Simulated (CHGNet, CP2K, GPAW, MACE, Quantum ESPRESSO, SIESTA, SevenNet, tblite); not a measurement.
**Running MgAl2C2 (P-3m1) (90 atoms) with GPAW**

Aim: run MgAl2C2 (P-3m1) (90 atoms) in GPAW and see how near its forces come to a plane-wave reference.

Program: GPAW 26.7.0. Level of theory: the method is named at each step. Results are calculated unless marked as measured.

## 1. The structure

The cell holds 90 atoms: 18 Mg, 36 Al and 36 C. Its edges and angles: a = 10.131 Å, b = 10.131 Å, c = 11.634 Å, α = 90.0°, β = 90.0°, γ = 120.0°. It derives from MgAl2C2 (P-3m1), repeated 3×3×2. MgAl2C2, space group P-3m1, structure from the Crystallography Open Database, 3 x 3 x 2 conventional cells; every coordinate displaced by a Gaussian of 0.01 Å. Then every atom was moved at random, 0.05 Å r.m.s. a Cartesian component.

The yardstick, on the same geometry:

| Item | Value |
| --- | --- |
| method | Kohn-Sham DFT, PBE, SSSP efficiency 1.3.0 pseudopotentials, plane waves (Quantum ESPRESSO 7.5); sssp-pbe-1.3.0-efficiency, cutoffs 45/360 Ry, Γ point |
| r.m.s. force component | 1.396 eV/Å |
| longest force | 4.979 eV/Å |
| pressure | 3.657 GPa |
| gap (highest filled to lowest empty level) | 1.814 eV |
| time | 2.2 min on 4 MPI ranks of Arm Neoverse V2, shared host |
| CPU time | 8.9 min |

## 2. PBE, LCAO dzp, h 0.2 Å

Method: Kohn-Sham DFT, PBE, PAW, atomic orbitals (dzp).

run.py reads:

```python
import numpy as np
from ase.io import read
from gpaw import GPAW, FermiDirac

atoms = read("structure.xyz")
atoms.calc = GPAW(
    mode="lcao",
    basis="dzp",
    h=0.2,
    xc="PBE",
    kpts={"size": (1, 1, 1), "gamma": True},
    occupations=FermiDirac(0.05),
    maxiter=200,
    symmetry={"point_group": False},
    txt="gpaw.txt",
)
energy = atoms.get_potential_energy(force_consistent=True)
forces = atoms.get_forces()
print(f"energy {energy:.6f} eV")
print("forces (eV/A)")
for i, (a, f) in enumerate(zip(atoms, forces)):
    print(f"{i:4d} {a.symbol:2s} {f[0]:10.5f} {f[1]:10.5f} {f[2]:10.5f}")
print(f"Fermi level {atoms.calc.get_fermi_level():.4f} eV")
for k in range(len(atoms.calc.get_ibz_k_points())):
    for s in range(atoms.calc.get_number_of_spins()):
        e = atoms.calc.get_eigenvalues(kpt=k, spin=s)
        n = np.searchsorted(e, atoms.calc.get_fermi_level())
        print(f"k {k} spin {s} levels about the Fermi level:", np.round(e[max(n - 6, 0):n], 4).tolist(), "|", np.round(e[n:n + 6], 4).tolist())
```

structure.xyz reads:

```xyz
90
Lattice="10.13100 0.00000 0.00000 -5.06550 8.77370 0.00000 0.00000 0.00000 11.63400" Properties=species:S:1:pos:R:3 pbc="T T T"
Mg -5.02766 8.73115 0.01384
Al 0.05896 1.92513 2.14799
Al 1.75352 1.01994 3.69368
C -0.00957 1.89766 4.36054
C 1.61144 1.02266 1.47833
Mg 10.06540 0.05273 5.76779
Al -0.05886 1.97584 7.98372
Al 1.65844 1.00459 9.41796
C 0.00426 1.93267 10.19697
C 1.72723 0.86842 7.37526
Mg 8.44819 2.91313 11.59526
Al -1.65662 4.84256 2.06294
Al -0.01459 3.84499 3.62062
C -1.60637 4.83168 4.32494
C -0.02811 3.85385 1.54907
Mg -1.62066 2.93200 5.86621
Al -1.60546 4.88116 7.99500
Al 0.03070 3.75795 9.42447
C -1.69289 4.95275 9.97569
C -0.02011 3.88052 7.33652
Mg -3.36228 5.91751 0.06608
Al -3.43578 7.89466 2.25141
Al -1.68630 6.81857 3.57920
C -3.34247 7.81640 4.33297
C -1.68858 6.94131 1.51998
Mg -3.32059 5.82547 5.74941
Al -3.33923 7.76692 8.04107
Al -1.76821 6.83866 9.42645
C -3.39601 7.80315 10.21267
C -1.61336 6.78295 7.44529
Mg 3.36273 0.00851 11.61399
Al 3.33062 1.88907 2.16532
Al 5.13753 0.92299 3.64109
C 3.35898 1.96171 4.30563
C 5.05973 0.96441 1.62504
Mg 3.30058 0.10020 5.85981
Al 3.35665 1.90907 7.97325
Al 5.12725 0.98046 9.40167
C 3.27864 1.97242 10.05783
C 5.05284 1.00529 7.38270
Mg 1.66326 2.88260 11.61329
Al 1.62648 4.90090 2.08260
Al 3.33705 3.86955 3.65436
C 1.68620 4.91468 4.30458
C 3.40711 3.93527 1.60247
Mg 1.66802 2.94191 5.79920
Al 1.71903 4.92380 7.95068
Al 3.31547 3.89851 9.46310
C 1.73443 4.79606 10.16951
C 3.36461 3.92816 7.36013
Mg -0.03090 5.85750 11.52441
Al 0.06271 7.76630 2.11436
Al 1.78108 6.78549 3.57350
C 0.07730 7.85632 4.33227
C 1.65444 6.80427 1.50032
Mg 0.06854 5.81670 5.72625
[... 30 atom lines left out ...]
Al 3.37621 7.82711 8.03607
Al 5.05233 6.85437 9.47252
C 3.44667 7.85457 10.00466
C 5.10192 6.85533 7.34745
```

Command:

```
$ OMP_NUM_THREADS=1 python run.py > output.txt
```

What it wrote:

```text
energy -461.288576 eV
forces (eV/A)
   0 Mg   -0.24422    0.20461   -0.26002
   1 Al   -1.79470   -0.42423   -1.97268
   2 Al   -1.30391   -0.24521    3.19653
   3 C     0.10635    0.47206   -1.83826
   4 C     1.38161   -0.66261    1.22829
   5 Mg    0.36632   -0.51056    0.49932
   6 Al    1.96195   -0.91300   -4.41651
   7 Al    0.02333   -0.77222    3.29237
   8 C    -0.25991   -0.00570   -1.78811
   9 C    -0.66940    1.39976    0.77609
  10 Mg   -0.17943   -0.17387    0.03820
  11 Al   -0.32869    0.84922   -1.07780
  12 Al    0.33556    0.46343    3.08907
  13 C    -0.81508    0.53891   -1.46352
  14 C     0.27725    0.03570    0.31419
  15 Mg   -0.41016   -0.01771   -0.45207
  16 Al   -0.84247    0.22470   -2.71217
  17 Al    0.25083    2.91324    3.46199
  18 C     0.27781   -1.73889    0.52539
  19 C     0.88441   -0.33430    0.95873
  20 Mg   -0.01627   -0.09701   -0.61887
  21 Al    1.31944   -0.38557   -3.73307
  22 Al    0.80246    0.17542    3.24220
  23 C    -0.22928    0.06426   -1.72655
[...]
82 Al    0.02157   -1.91449    4.71153
  83 C     0.20265    0.10475   -1.86034
  84 C    -0.56806    1.33608    0.62925
  85 Mg    0.83194   -0.20321   -0.38720
  86 Al    0.74160   -0.58194   -4.38629
  87 Al    0.63129   -0.56735    2.35962
  88 C    -1.39892   -0.15728   -0.01165
  89 C    -0.51200   -0.24606    1.40243
Fermi level 8.1581 eV
k 0 spin 0 levels about the Fermi level: [6.7464, 6.7703, 7.0956, 7.1089, 7.2512, 7.2519] | [9.0446, 9.0895, 9.4075, 9.503, 9.5721, 9.6006]
```

gpaw.txt:

```text
Input parameters:
  mode=LCAO(),
  basis={'default': 'dzp'},
  h=0.2,
  kpts=MonkhorstPack(size=(1, 1, 1), gamma=True),
  maxiter=200,
  occupations=Occupations(name='fermi-dirac', width=0.05, fixmagmom=False),
  symmetry=Symmetry(point_group=False),
  xc=XC(name='PBE')
Unit cell  # Å
| periodic |         x |        y |         z |   lengths |     angles |
|----------|-----------|----------|-----------|-----------|------------|
|      yes | 10.131000 | 0.000000 |  0.000000 | 10.131000 |  90.000000 |
|      yes | -5.065500 | 8.773700 |  0.000000 | 10.130997 |  90.000000 |
|      yes |  0.000000 | 0.000000 | 11.634000 | 11.634000 | 120.000010 |
Number of symmetries: 1
Symmetry operations  # r_c * U_cc + t_c -> r_c
|   | kind |            matrix            |
|---|------|------------------------------|
| 0 |  E   |  1, 0, 0,  0, 1, 0,  0, 0, 1 |
BZ-sampling:
  Number of BZ points: 1
  Number of IBZ points: 1
  Monkhorst-Pack size: [1, 1, 1]
  Monkhorst-Pack shift: [0, 0, 0]
[... lines left out ...]
eigensolver:
density mixing:
  MSR1-Mixer
occupation numbers:
  Fermi-Dirac:
    width: 0.0500  # eV
FastPoissonSolver using
    Stencil: 8*3+1=25 point O(h^6) finite-difference Laplacian
xc functional:
  name: PBE with 2 nearest neighbor stencil
interpolation: tri-quintic # 5. degree polynomial
convergence criteria:
- Maximum [total energy] change in last 3 cyles: 0.0005 eV / valence electron
- Maximum integral of absolute [dens]ity change: 0.0001 electrons / valence electron
- Maximum integral of absolute [eigenst]ate change: 4e-08 eV^2 / valence electron
maximum number of iterations: 200
SCF iterations
|iter     |      energy | eigst |  dens |
|---------|-------------|-------|-------|
|iter:   1| -504.663959 |      c|       |
|iter:   2| -493.605076 |      c| -0.76 |
|iter:   3| -461.061363 |      c| -0.81 |
|iter:   4| -462.040582 |      c| -1.44 |
|iter:   5| -461.880846 |      c| -1.70 |
|iter:   6| -461.304294 |      c| -1.80 |
|iter:   7| -461.288870 |      c| -2.65 |
|iter:   8| -461.288838c|      c| -3.38 |
|iter:   9| -461.288580c|      c| -3.61 |
|iter:  10| -461.288575c|      c| -4.06c|
Converged in 10 steps
Energy contributions relative to reference atoms: (reference = -372811.457689)
Energy contributions:
  Kinetic:         671.024759
  Coulomb:        -470.373772
  Zero:              5.326574
  External:          0.000000
  Xc:             -667.266137
  Entropy:          -0.000000
  Spinorbit:         0.000000
  ----------------------------
  Free energy:    -461.288576
  Extrapolated:   -461.288575
dipole moment: (-25.008832, 0.468799, 14.321127)  # |e|*Ang
Fermi level: 8.158
Eigenvalues  # (at kpt = [0.000, 0.000, 0.000])
| band index |      eig [eV] | occ [0-2] |
|------------|---------------|-----------|
|          0 |       -68.373 |     2.000 |
|        ... |               |           |
|        208 |         6.679 |     2.000 |
|        209 |         6.718 |     2.000 |
[...]
|        223 |         9.672 |     0.000 |
|        ... |               |           |
|        263 |        12.466 |     0.000 |
Gap: 1.793 eV
Transition (v -> c):
  (s=0, k=0, n=215, [0.00, 0.00, 0.00]) -> (s=0, k=0, n=216, [0.00, 0.00, 0.00])
No difference between direct/indirect transitions
```

Banners, paths, timers and routine set-up lines are dropped from the logs unmarked, and long logs keep their key lines alone; longer cuts are marked.

Compared with the plane-wave run:

* r.m.s. force component: 1.405 eV/Å
* r.m.s. difference of force components: 82.7 meV/Å
* longest difference of force vectors: 250.8 meV/Å
* force difference over r.m.s. force: 5.926 %
* slope of forces against the reference's: 1.005
* correlation of force components: 0.9983
* gap (highest filled to lowest empty level): 1.793 eV
* gap difference: -0.0216 eV

Length of the force difference by element (eV/Å):

| element | atoms | mean | most |
| --- | --- | --- | --- |
| Al | 36 | 0.075 | 0.16 |
| C | 36 | 0.21 | 0.25 |
| Mg | 18 | 0.058 | 0.10 |

Levels nearest the highest filled one (eV from it): -0.51, -0.48, -0.16, -0.14, 0.00, 0.00, 1.79, 1.84, 2.16, 2.25, 2.32, 2.35.

Local excerpt of 11 atoms (numbers count through the whole input) about Al83, which bears the longest force; x, y, z are measured from there.

```
atom      x      y      z  distance (Å)  bonds     Fx     Fy  Fz (eV/Å)
Al83   0.00   0.00   0.00          0.00      4   0.02  -1.91       4.71
 C84  -1.68   0.87   0.74          2.03      7   0.20   0.10      -1.86
 C85   0.06  -0.13  -2.05          2.05      7  -0.57   1.34       0.63
 C24   1.72   0.91   0.74          2.08      7  -0.23   0.06      -1.73
 C74   0.04  -2.12   0.76          2.25      7  -0.43   1.39      -1.61
Al22   1.63   0.99  -1.34          2.33      4   1.32  -0.39      -3.73
Al82  -1.66   0.84  -1.46          2.36      4  -0.25   0.42      -2.76
Al72   0.06  -1.98  -1.45          2.46      4  -0.99  -1.22      -0.87
 Mg6  -0.06   1.92   2.17          2.90      6   0.37  -0.51       0.50
Mg26   1.75  -1.08   2.15          2.98      6  -0.46   0.15       0.64
Mg86  -1.75  -1.02   2.26          3.04      6   0.83  -0.20      -0.39
```

Atoms are counted from 1 here, from 0 in the log.

Forces lie 5.9 % from the reference's.

The difference per atom is largest on C (0.21 eV/Å on average, against 0.075 on Al).

## 3. PBE, LCAO sz(dzp), h 0.2 Å

Method: Kohn-Sham DFT, PBE, PAW, atomic orbitals (sz(dzp)).

Changes to run.py since step 2:

```diff
@@ -7,3 +7,3 @@
     mode="lcao",
-    basis="dzp",
+    basis="sz(dzp)",
     h=0.2,
```

structure.xyz is that of step 2.

What it wrote:

```text
energy -406.575161 eV
forces (eV/A)
   0 Mg   -0.24984    0.24723   -0.32291
   1 Al   -2.09550   -0.45896   -2.90682
   2 Al   -1.43436   -0.39713    4.10763
   3 C     0.11882    0.43939   -1.30321
   4 C     1.38685   -0.70553    0.69901
   5 Mg    0.37659   -0.56218    0.64359
   6 Al    2.32787   -1.10809   -5.44901
   7 Al   -0.19433   -0.83861    4.50020
   8 C    -0.14743   -0.08370   -1.12091
   9 C    -0.70104    1.39937    0.14390
  10 Mg   -0.24153   -0.26988    0.01769
  11 Al   -0.39624    1.01883   -1.99991
  12 Al    0.43848    0.46755    4.12540
  13 C    -0.88135    0.54668   -1.05003
  14 C     0.32659    0.03946   -0.19919
  15 Mg   -0.48743   -0.06276   -0.49002
  16 Al   -0.79864    0.22002   -4.09939
  17 Al    0.40157    3.28502    4.56840
  18 C     0.25654   -1.84812    1.02274
  19 C     0.94559   -0.19191    0.32630
  20 Mg   -0.08363   -0.09454   -0.72071
  21 Al    1.40524   -0.35889   -4.99185
  22 Al    0.88487    0.09488    4.38129
  23 C    -0.15379    0.03470   -1.02701
[...]
82 Al    0.03518   -2.10518    5.99298
  83 C     0.17878    0.18773   -1.27485
  84 C    -0.53674    1.33164   -0.07448
  85 Mg    0.98200   -0.15969   -0.47514
  86 Al    0.64096   -0.60370   -5.79870
  87 Al    0.70342   -0.64513    3.58475
  88 C    -1.40509   -0.10774    0.68403
  89 C    -0.56677   -0.29613    0.87587
Fermi level 9.2123 eV
k 0 spin 0 levels about the Fermi level: [7.3616, 7.6065, 8.0709, 8.0888, 8.2314, 8.2475] | [10.1678, 10.2053, 10.8519, 11.0458, 11.1978, 11.219]
```

gpaw.txt:

```text
Input parameters:
  mode=LCAO(),
  basis={'default': 'sz(dzp)'},
  h=0.2,
  kpts=MonkhorstPack(size=(1, 1, 1), gamma=True),
  maxiter=200,
  occupations=Occupations(name='fermi-dirac', width=0.05, fixmagmom=False),
  symmetry=Symmetry(point_group=False),
  xc=XC(name='PBE')
Unit cell  # Å
| periodic |         x |        y |         z |   lengths |     angles |
[... lines left out ...]
  Fermi-Dirac:
[... lines left out ...]
convergence criteria:
- Maximum [total energy] change in last 3 cyles: 0.0005 eV / valence electron
[... lines left out ...]
Converged in 10 steps
[... lines left out ...]
  Free energy:    -406.575161
  Extrapolated:   -406.575161
dipole moment: (-25.546143, 0.526824, 14.238629)  # |e|*Ang
Fermi level: 9.212
Eigenvalues  # (at kpt = [0.000, 0.000, 0.000])
| band index |      eig [eV] | occ [0-2] |
|------------|---------------|-----------|
|          0 |       -68.529 |     2.000 |
|        ... |               |           |
|        208 |         7.290 |     2.000 |
|        209 |         7.330 |     2.000 |
[...]
|        223 |        11.349 |     0.000 |
|        ... |               |           |
|        263 |        14.044 |     0.000 |
Gap: 1.920 eV
Transition (v -> c):
  (s=0, k=0, n=215, [0.00, 0.00, 0.00]) -> (s=0, k=0, n=216, [0.00, 0.00, 0.00])
No difference between direct/indirect transitions
```

Against the reference:

- r.m.s. force component: 1.771 eV/Å
- r.m.s. difference of force components: 548.7 meV/Å
- longest difference of force vectors: 1748 meV/Å
- force difference over r.m.s. force: 39.31 %
- slope of forces against the reference's: 1.228
- correlation of force components: 0.9676
- gap (highest filled to lowest empty level): 1.92 eV
- gap difference: 0.106 eV

This is a coarse setting, run to see what it loses.

Against the first run (5.9 %), the force difference from the reference is 39 %, with 432 basis functions against 1278: the smaller basis costs accuracy.

## 4. LDA, LCAO dzp, h 0.2 Å

Method: Kohn-Sham DFT, LDA, PAW, atomic orbitals (dzp).

Changes to run.py since step 3:

```diff
@@ -7,5 +7,5 @@
     mode="lcao",
-    basis="sz(dzp)",
+    basis="dzp",
     h=0.2,
-    xc="PBE",
+    xc="LDA",
     kpts={"size": (1, 1, 1), "gamma": True},
```

structure.xyz is that of step 3.

What it wrote:

```text
energy -518.030895 eV
forces (eV/A)
   0 Mg   -0.21465    0.20861   -0.25507
   1 Al   -1.70479   -0.41025   -1.97900
   2 Al   -1.24685   -0.23637    3.16541
   3 C     0.12130    0.46430   -2.01040
   4 C     1.32369   -0.62069    1.45636
   5 Mg    0.33661   -0.47830    0.47057
   6 Al    1.87178   -0.88094   -4.33878
   7 Al    0.05917   -0.73607    3.23415
   8 C    -0.26433    0.03444   -2.02150
   9 C    -0.60079    1.36442    1.02099
  10 Mg   -0.14861   -0.18601    0.01869
  11 Al   -0.33648    0.78835   -1.07881
  12 Al    0.29994    0.47598    3.03494
  13 C    -0.79484    0.51270   -1.64520
  14 C     0.25400    0.05073    0.56881
  15 Mg   -0.36178   -0.01504   -0.41620
  16 Al   -0.81092    0.25957   -2.62315
  17 Al    0.24093    2.83222    3.38373
  18 C     0.27637   -1.69439    0.25453
  19 C     0.83400   -0.37059    1.19238
  20 Mg   -0.02610   -0.05780   -0.57634
  21 Al    1.28876   -0.39588   -3.65191
  22 Al    0.77208    0.18859    3.16172
  23 C    -0.22842    0.08122   -1.96915
[...]
82 Al    0.02147   -1.84519    4.58184
  83 C     0.22056    0.09518   -2.07764
  84 C    -0.55877    1.30549    0.89807
  85 Mg    0.77282   -0.18289   -0.36409
  86 Al    0.76436   -0.56241   -4.24760
  87 Al    0.59164   -0.53821    2.31231
  88 C    -1.34402   -0.16532   -0.32023
  89 C    -0.50775   -0.22866    1.64552
Fermi level 7.8927 eV
k 0 spin 0 levels about the Fermi level: [6.5048, 6.5291, 6.8652, 6.8791, 7.0232, 7.024] | [8.7426, 8.7849, 9.1481, 9.2429, 9.3181, 9.3414]
```

gpaw.txt:

```text
Input parameters:
  mode=LCAO(),
  basis={'default': 'dzp'},
  h=0.2,
  kpts=MonkhorstPack(size=(1, 1, 1), gamma=True),
  maxiter=200,
  occupations=Occupations(name='fermi-dirac', width=0.05, fixmagmom=False),
  symmetry=Symmetry(point_group=False),
  xc=XC(name='LDA')
Unit cell  # Å
| periodic |         x |        y |         z |   lengths |     angles |
[... lines left out ...]
  Fermi-Dirac:
[... lines left out ...]
convergence criteria:
- Maximum [total energy] change in last 3 cyles: 0.0005 eV / valence electron
[... lines left out ...]
Converged in 11 steps
[... lines left out ...]
  Free energy:    -518.030895
  Extrapolated:   -518.030895
dipole moment: (-25.186338, 0.470275, 14.419550)  # |e|*Ang
Fermi level: 7.893
Eigenvalues  # (at kpt = [0.000, 0.000, 0.000])
| band index |      eig [eV] | occ [0-2] |
|------------|---------------|-----------|
|          0 |       -67.869 |     2.000 |
|        ... |               |           |
|        208 |         6.444 |     2.000 |
|        209 |         6.482 |     2.000 |
[...]
|        223 |         9.416 |     0.000 |
|        ... |               |           |
|        263 |        12.184 |     0.000 |
Gap: 1.719 eV
Transition (v -> c):
  (s=0, k=0, n=215, [0.00, 0.00, 0.00]) -> (s=0, k=0, n=216, [0.00, 0.00, 0.00])
No difference between direct/indirect transitions
```

Numbers from this run, and their distance from the reference:

* r.m.s. force component: 1.393 eV/Å
* r.m.s. difference of force components: 20.64 meV/Å
* longest difference of force vectors: 84.02 meV/Å
* force difference over r.m.s. force: 1.479 %
* slope of forces against the reference's: 0.998
* correlation of force components: 0.9999
* gap (highest filled to lowest empty level): 1.719 eV
* gap difference: -0.0957 eV

Against the first run (5.9 %), the force difference from the reference is 1.5 %; another functional landing nearer a PBE reference means that errors partly cancel.

(Continued in part 2 of 2.)

[Also dropped from logs without a mark: logging warnings of Python, and SIESTA's first energy breakdown and zero terms.]

[Logs are printed without paths, hosts, clocks, repeated set-up lines and the standing remarks that a program may print on its own settings, such as how far it seeks lower states.]

[Hosts, paths, dates, database ids (printed as entryN), source tags and the programs' standing remarks are cut or masked in the printed files.]
